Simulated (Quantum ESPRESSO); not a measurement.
## Monolayer T-ZrS2, strain +3 %: surface electronic structure

Wanted: the bands by layer, the work function or ionisation potential, and valence spectra of monolayer T-ZrS2, strain +3 %.

Calculated with Quantum ESPRESSO 7.5; DFT, PBEsol, plane waves, ultrasoft GBRV pseudopotentials, scalar-relativistic.

### 1. Starting point

The cell holds 3 atoms: 2 S and 1 Zr. Its edges and angles: a = 3.739 Å, b = 3.739 Å, c = 17.916 Å, α = 90.0°, β = 90.0°, γ = 120.0°. It derives from ZrS2. How the cell was made: sheets cut from a layered crystal; 1 sheet; biaxial strain (%): 3. Regions: L1, 1 atom (1 S); L2, 1 atom (1 Zr); L3, 1 atom (1 S). Vacuum lies along c.

### 2. Relaxing the atoms

Levels and vacuum steps follow bond lengths, so the atoms are relaxed first. A dispersion term is on.

Contents of relax.in:

```
&control
  calculation = 'relax'
  prefix = 'pes'
  outdir = './tmp'
  pseudo_dir = './pp'
  tprnfor = .true.
  nstep = 45
  forc_conv_thr = 0.00117
/
&system
  ibrav = 0
  nat = 3
  ntyp = 2
  ecutwfc = 40.0
  ecutrho = 200.0
  occupations = 'smearing'
  nbnd = 20
  smearing = 'fd'
  degauss = 0.00147
  vdw_corr = 'dft-d3'
  dftd3_version = 4
/
&electrons
  conv_thr = 1.8e-08
  mixing_beta = 0.3
  electron_maxstep = 120
  mixing_mode = 'local-TF'
/
&ions
/
ATOMIC_SPECIES
S 32.0600 s_pbesol_v1.4.uspp.F.UPF
Zr 91.2240 zr_pbesol_v1.uspp.F.UPF
CELL_PARAMETERS angstrom
 3.738899012 0.000000000 0.000000000
 -1.869449506 3.237981527 0.000000000
 0.000000000 0.000000000 17.915640000
ATOMIC_POSITIONS crystal
S 0.333333333 0.666666667 0.581371360
Zr 0.000000000 0.000000000 0.500000000
S 0.666666667 0.333333333 0.418628640
K_POINTS automatic
6 6 1 0 0 0
```

Started as:

```console
OMP_NUM_THREADS=1 mpirun -n 4 pw.x -nk 4 -in relax.in > relax.out
```

The log of the run:

```text
Program PWSCF v.7.5 starts

     This program is part of the open-source Quantum ESPRESSO suite
     for quantum simulation of materials; please cite
         "P. Giannozzi et al., J. Phys.:Condens. Matter 21 395502 (2009);
         "P. Giannozzi et al., J. Phys.:Condens. Matter 29 465901 (2017);
         "P. Giannozzi et al., J. Chem. Phys. 152 154105 (2020);
          URL
     in publications or presentations arising from this work. More details at

     Parallel version (MPI & OpenMP), running on       4 processor cores
     Number of MPI processes:                 4
     Threads/MPI process:                     1

     MPI processes distributed on     1 nodes
     561322 MiB available memory on the printing compute node when the environment starts

     Current dimensions of program PWSCF are:
     Max number of different atomic species (ntypx) = 10
     Max number of k-points (npk) =  40000
     Max angular momentum in pseudopotentials (lmaxx) =  4
     Message from routine setup:
     using ibrav=0 with symmetry is DISCOURAGED, use correct ibrav instead

     K-points division:     npool     =       4
     Subspace diagonalization in iterative solution of the eigenvalue problem:
     a serial algorithm will be used

     G-vector sticks info
     --------------------
     sticks:   dense  smooth     PW     G-vecs:    dense   smooth      PW
     Sum         685     559    163                69825    50099    8193

     Using Slab Decomposition

     bravais-lattice index     =            0
     lattice parameter (alat)  =       7.0655  a.u.
     unit-cell volume          =    1463.6830 (a.u.)^3
     number of atoms/cell      =            3
     number of atomic types    =            2
     number of electrons       =        24.00
     number of Kohn-Sham states=           20
     kinetic-energy cutoff     =      40.0000  Ry
     charge density cutoff     =     200.0000  Ry
     scf convergence threshold =      1.8E-08
     mixing beta               =       0.3000
     number of iterations used =            8  local-TF  mixing
     energy convergence thresh.=      1.0E-04
     force convergence thresh. =      1.2E-03
     Exchange-correlation= SLA  PW   PSX  PSC
                           (   1   4  10   8   0   0   0)
     nstep                     =           45

     celldm(1)=   7.065495  celldm(2)=   0.000000  celldm(3)=   0.000000
     celldm(4)=   0.000000  celldm(5)=   0.000000  celldm(6)=   0.000000

     crystal axes: (cart. coord. in units of alat)
               a(1) = (   1.000000   0.000000   0.000000 )
               a(2) = (  -0.500000   0.866025   0.000000 )
               a(3) = (   0.000000   0.000000   4.791689 )

     reciprocal axes: (cart. coord. in units 2 pi/alat)
               b(1) = (  1.000000  0.577350 -0.000000 )
               b(2) = (  0.000000  1.154701  0.000000 )
               b(3) = (  0.000000 -0.000000  0.208695 )

     PseudoPot. # 1 for S  read from file:
     ./pp/s_pbesol_v1.4.uspp.F.UPF
     Pseudo is Ultrasoft + core correction, Zval =  6.0
     Generated by new atomic code, or converted to UPF format
     Using radial grid of  907 points,  6 beta functions with:
                l(1) =   0
                l(2) =   0
                l(3) =   1
                l(4) =   1
                l(5) =   2
                l(6) =   2
     Q(r) pseudized with  8 coefficients,  rinner =    1.300   1.300   1.300
                                                       1.300   1.300

     PseudoPot. # 2 for Zr read from file:
     ./pp/zr_pbesol_v1.uspp.F.UPF
     Pseudo is Ultrasoft + core correction, Zval = 12.0
     Generated by new atomic code, or converted to UPF format
     Using radial grid of  887 points,  6 beta functions with:
                l(1) =   0
                l(2) =   0
                l(3) =   1
                l(4) =   1
                l(5) =   2
                l(6) =   2
     Q(r) pseudized with  6 coefficients,  rinner =    1.200   1.200   1.200
                                                       1.200   1.200

     atomic species   valence    mass     pseudopotential
     S                 6.00    32.06000     S ( 1.00)
     Zr               12.00    91.22400     Zr( 1.00)

     12 Sym. Ops., with inversion, found

   Cartesian axes

     site n.     atom                  positions (alat units)
         1        S      tau(   1) = (  -0.0000000   0.5773503   2.7857506  )
         2        Zr     tau(   2) = (   0.0000000   0.0000000   2.3958443  )
         3        S      tau(   3) = (   0.5000000   0.2886751   2.0059381  )

     --------------------------------------------
     DFT-D3 Dispersion Correction (3-body terms):
     --------------------------------------------
       Reference C6 values for interpolation:

         atom   Coordination number   C6
         S          0.000           268.01
         S          0.995           261.99
         S          1.990           251.62
         Zr         0.000          3645.44
         Zr         1.935          1137.36
         Zr         3.911           917.38

       Values used:

         atom   Coordination number  R0_AB[au]  C6      C8
         S          3.095            3.128    251.62  12327.26
         Zr         8.727            3.836    917.38 152111.45
         S          3.095            3.128    251.62  12327.26

         Molecular C6 ( Ry / a.u.^6 ) =      3828.54

     number of k points=     7  Fermi-Dirac smearing, width (Ry)=  0.0015
                       cart. coord. in units 2pi/alat
        k(    1) = (   0.0000000   0.0000000   0.0000000), wk =   0.0555556
        k(    2) = (   0.0000000   0.1924501   0.0000000), wk =   0.3333333
        k(    3) = (   0.0000000   0.3849002   0.0000000), wk =   0.3333333
        k(    4) = (   0.0000000  -0.5773503   0.0000000), wk =   0.1666667
        k(    5) = (   0.1666667   0.2886751   0.0000000), wk =   0.3333333
        k(    6) = (   0.1666667   0.4811252   0.0000000), wk =   0.6666667
        k(    7) = (   0.3333333   0.5773503   0.0000000), wk =   0.1111111

     Dense  grid:    69825 G-vectors     FFT dimensions: (  32,  32, 160)

     Smooth grid:    50099 G-vectors     FFT dimensions: (  30,  30, 144)

     Estimated max dynamical RAM per process >     106.56 MB

     Estimated total dynamical RAM >     375.10 MB

     Initial potential from superposition of free atoms

     starting charge      23.9980, renormalised to      24.0000

     negative rho (up, down):  6.145E-02 0.000E+00
     Starting wfcs are   21 randomized atomic wfcs

     total cpu time spent up to now is        2.4 secs

[...]
k = 0.0000-0.5774 0.0000 (  6276 PWs)   bands (ev):

[...]
k = 0.1667 0.4811 0.0000 (  6259 PWs)   bands (ev):

[...]
k = 0.3333 0.5774 0.0000 (  6315 PWs)   bands (ev):

[...]
2.9736   6.4724   6.7120   6.7120

     the Fermi energy is    -1.7293 ev

!    total energy              =    -147.53410211 Ry
     estimated scf accuracy    <          8.1E-11 Ry
     smearing contrib. (-TS)   =      -0.00000000 Ry
     internal energy E=F+TS    =    -147.53410211 Ry

     The total energy is F=E-TS. E is the sum of the following terms:
     one-electron contribution =    -602.99704595 Ry
     hartree contribution      =     301.59520246 Ry
     xc contribution           =     -34.33285205 Ry
     ewald contribution        =     188.24175149 Ry
     DFT-D3 Dispersion         =      -0.04115806 Ry

     convergence has been achieved in  12 iterations

     negative rho (up, down):  6.382E-02 0.000E+00

     Forces acting on atoms (cartesian axes, Ry/au):

     atom    1 type  1   force =     0.00000000    0.00000000    0.00010083
     atom    2 type  2   force =     0.00000000    0.00000000    0.00000000
     atom    3 type  1   force =     0.00000000    0.00000000   -0.00010083

     Total force =     0.000143     Total SCF correction =     0.000022
     SCF correction compared to forces is large: reduce conv_thr to get better values
     Energy error            =      1.6E-04 Ry
     Gradient error          =      1.0E-04 Ry/Bohr

     number of scf cycles    =   5
     number of bfgs steps    =   4

     energy             old  =    -147.5339371284 Ry
     energy             new  =    -147.5341021130 Ry

     CASE: energy            _new < energy            _old

     new trust radius        =       0.0004724943 bohr
     new conv_thr            =       0.0000000002 Ry

ATOMIC_POSITIONS (crystal)
S                0.3333333330        0.6666666670        0.5776454148
Zr               0.0000000000        0.0000000000        0.5000000000
S                0.6666666670        0.3333333330        0.4223545852

     XML data file
     NEW-OLD atomic charge density approx. for the potential

     negative rho (up, down):  6.382E-02 0.000E+00

     total cpu time spent up to now is       48.8 secs

     per-process dynamical memory:    60.5 Mb

     Self-consistent Calculation

     iteration #  1     ecut=    40.00 Ry     beta= 0.30
     Davidson diagonalization with overlap
     ethr =  1.00E-06,  avg # of iterations =  2.0

     Threshold (ethr) on eigenvalues was too large:
     Diagonalizing with lowered threshold

     Davidson diagonalization with overlap
     ethr =  1.36E-10,  avg # of iterations =  5.0

     negative rho (up, down):  6.382E-02 0.000E+00

     total cpu time spent up to now is       50.0 secs

     total energy              =    -147.53410217 Ry
     estimated scf accuracy    <       0.00000005 Ry

     iteration #  2     ecut=    40.00 Ry     beta= 0.30
     Davidson diagonalization with overlap
     ethr =  1.96E-10,  avg # of iterations =  1.0

     negative rho (up, down):  6.382E-02 0.000E+00

     total cpu time spent up to now is       50.7 secs

     total energy              =    -147.53410215 Ry
     estimated scf accuracy    <       0.00000002 Ry

     iteration #  3     ecut=    40.00 Ry     beta= 0.30
     Davidson diagonalization with overlap
     ethr =  1.04E-10,  avg # of iterations =  2.0

     negative rho (up, down):  6.382E-02 0.000E+00

     total cpu time spent up to now is       51.4 secs

     total energy              =    -147.53410216 Ry
     estimated scf accuracy    <          1.1E-09 Ry

     iteration #  4     ecut=    40.00 Ry     beta= 0.30
     Davidson diagonalization with overlap
     ethr =  4.79E-12,  avg # of iterations =  2.3

     negative rho (up, down):  6.382E-02 0.000E+00

     total cpu time spent up to now is       52.2 secs

     total energy              =    -147.53410216 Ry
     estimated scf accuracy    <          3.1E-10 Ry

     iteration #  5     ecut=    40.00 Ry     beta= 0.30
     Davidson diagonalization with overlap
     ethr =  1.27E-12,  avg # of iterations =  2.0

     negative rho (up, down):  6.382E-02 0.000E+00

     total cpu time spent up to now is       52.7 secs

     End of self-consistent calculation

          k = 0.0000 0.0000 0.0000 (  6219 PWs)   bands (ev):

[...]
3.1060   3.2447   3.7066   3.9984

          k = 0.0000 0.1925 0.0000 (  6238 PWs)   bands (ev):

[...]
2.9309   3.9058   4.3913   4.7266

          k = 0.0000 0.3849 0.0000 (  6248 PWs)   bands (ev):

[...]
3.0875   4.4415   5.3128   5.6194

          k = 0.0000-0.5774 0.0000 (  6276 PWs)   bands (ev):

   -51.0882 -29.2760 -29.1442 -29.0987 -13.7713 -13.2851  -6.4738  -4.9400
    -4.7129  -4.3344  -3.3250  -3.3128  -0.9668   0.8823   1.0517   3.3654
     4.0038   4.0957   4.9372   6.2306

          k = 0.1667 0.2887 0.0000 (  6235 PWs)   bands (ev):

   -51.0939 -29.1812 -29.1635 -29.0913 -13.9463 -13.5058  -5.5058  -5.3012
    -4.9002  -4.2698  -3.7812  -2.6153  -0.1837   0.1301   1.1235   2.3164
     2.6927   4.8184   5.1532   5.7102

          k = 0.1667 0.4811 0.0000 (  6259 PWs)   bands (ev):

   -51.0882 -29.2463 -29.1453 -29.1285 -13.6556 -13.4131  -6.0376  -5.3343
    -4.5750  -4.2129  -4.0520  -3.2515  -0.3480   0.7114   0.9513   2.6603
     3.6535   5.1624   5.7365   6.1806

          k = 0.3333 0.5774 0.0000 (  6315 PWs)   bands (ev):

   -51.0864 -29.2049 -29.2049 -29.1389 -13.4688 -13.4688  -5.4785  -5.4785
    -5.3723  -3.9543  -3.9543  -3.7290  -0.1401   0.8642   0.8642   2.9732
     2.9732   6.4714   6.7115   6.7115

     the Fermi energy is    -1.7297 ev

!    total energy              =    -147.53410216 Ry
     estimated scf accuracy    <          1.2E-10 Ry
     smearing contrib. (-TS)   =      -0.00000000 Ry
     internal energy E=F+TS    =    -147.53410216 Ry

     The total energy is F=E-TS. E is the sum of the following terms:
     one-electron contribution =    -602.95675488 Ry
     hartree contribution      =     301.57481158 Ry
     xc contribution           =     -34.33256865 Ry
     ewald contribution        =     188.22156653 Ry
     DFT-D3 Dispersion         =      -0.04115673 Ry

     convergence has been achieved in   5 iterations

     negative rho (up, down):  6.382E-02 0.000E+00

     Forces acting on atoms (cartesian axes, Ry/au):

     atom    1 type  1   force =    -0.00000000   -0.00000000    0.00000431
     atom    2 type  2   force =     0.00000000    0.00000000    0.00000000
     atom    3 type  1   force =     0.00000000    0.00000000   -0.00000431

     Total force =     0.000006     Total SCF correction =     0.000006
     SCF correction compared to forces is large: reduce conv_thr to get better values
     Energy error            =      4.7E-08 Ry
     Gradient error          =      4.3E-06 Ry/Bohr

     bfgs converged in   6 scf cycles and   5 bfgs steps
     (criteria: energy <  1.0E-04 Ry, force <  1.2E-03 Ry/Bohr)

     End of BFGS Geometry Optimization

     Final energy             =    -147.5341021601 Ry

     File ./tmp/pes.bfgs deleted, as requested
Begin final coordinates

ATOMIC_POSITIONS (crystal)
S                0.3333333330        0.6666666670        0.5776454148
Zr               0.0000000000        0.0000000000        0.5000000000
S                0.6666666670        0.3333333330        0.4223545852
End final coordinates

     XML data file, charge density, pseudopotentials, collected wavefunctions

     Called by init_run:

     Called by electrons:

     Called by c_bands:

     Called by *egterg:

     Called by h_psi:
                                        0.00s GPU  (     539 calls)

     General routines

     Parallel routines

=------------------------------------------------------------------------------=
   JOB DONE.
=------------------------------------------------------------------------------=
```

Elapsed: 54 s, on 4 MPI ranks of AMD EPYC 9R14 (Zen 4), shared host; 3.6 min of CPU time.

The steps of the relaxation:

| step | energy less that of the first step (eV) | largest force (eV/Å) |
| --- | --- | --- |
| 1 | 0.0000 | 0.6742 |
| 2 | -0.0168 | 0.5383 |
| 3 | -0.0309 | 0.3860 |
| 4 | -0.0433 | 0.1526 |
| 5 | -0.0455 | 0.0026 |
| 6 | -0.0455 | 0.0001 |

The atoms that moved most (Å):

| atom | dx | dy | dz | length |
| --- | --- | --- | --- | --- |
| S1 | 0.000 | 0.000 | -0.067 | 0.067 |
| S3 | 0.000 | 0.000 | 0.067 | 0.067 |

The relaxed structure:

```xyz
3
Lattice="3.7389 0.0000 0.0000 -1.8694 3.2380 0.0000 0.0000 0.0000 17.9156" Properties=species:S:1:pos:R:3
S     0.0000    2.1587   10.3489
Zr    0.0000    0.0000    8.9578
S     1.8694    1.0793    7.5668
```

Numbers from this step:

```yaml
free_energy: -2007.3037 eV
fermi_energy: -1.730 eV
gap_on_the_k_mesh: 1.379 eV
```

The relaxation ends 15 meV an atom lower, with a largest force of 1.1e-4 eV/Å.

(Continued in part 2 of 3.)

[Logs are printed without paths, hosts, clocks, repeated set-up lines and the standing remarks that a program may print on its own settings, such as how far it seeks lower states.]

[Hosts, paths, dates, database ids (printed as entryN), source tags and the programs' standing remarks are cut or masked in the printed files.]

[Maps of the electrostatic potential energy from the unnamed code leave out the sawtooth potential of an applied field or a dipole correction, so their vacuum need not be flat; work functions include it.]
